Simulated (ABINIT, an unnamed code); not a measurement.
An input for ABINIT 10.8.3.22 (patched build) (CsBr (Pm-3m)):

```
acell 3*1.0 Angstrom
rprim 
  4.286000000000 0.000000000000 0.000000000000
  0.000000000000 4.286000000000 0.000000000000
  0.000000000000 0.000000000000 4.286000000000
ntypat 2
znucl 55 35
natom 2
typat 1 2
xred 
  0.000000000000 0.000000000000 0.000000000000
  0.500000000000 0.500000000000 0.500000000000
pp_dirpath "pseudos"
pseudos "Cs.upf, Br.upf"
ecut 19
ngkpt 4 4 4
nshiftk 1
shiftk 0.11 0.21 0.31
kptopt 3
chksymbreak 0
iscf -2
irdden 1
istwfk *1
nband 22
nbdbuf 4
tolwfr 1e-09
nstep 60
prtvol 0
indata_prefix "in"
outdata_prefix "out"
tmpdata_prefix "tmp"
```

The database entry behind the starting cell differs from later determinations by our own check (0.1 to 0.3 % short, probably kX units), so it need not match the best structure at ambient conditions.

```sh
abinit run.abi > log
```

Question: How long will it take on 1 MPI rank of Arm Neoverse N1, shared host, and how much memory?

It took 94 s; on shared hardware allow 47 s to 3.1 min. Peak host memory was 0.1 GiB.

[Paths, hosts, dates, memory and timing lines, banners, echoed tables and standing remarks are left out of the program output.]

[Logs are printed without paths, hosts, clocks, repeated set-up lines and the standing remarks that a program may print on its own settings, such as how far it seeks lower states.]

[Runs of the session that timed out or met a known fault of the program may be left out.]

[Hosts, paths, dates, database ids (printed as entryN), source tags and the programs' standing remarks are cut or masked in the printed files.]

[G0W0 gaps are taken among the corrected bands and points alone; a level outside them can change the order at an edge.]

[Where the unnamed code stands beside ABINIT at settings called matched, ABINIT's density can come from a denser mesh and the files from another edition; pairs whose starting gaps differed by over 0.03 eV were left out, so agreement reads better than it is.]
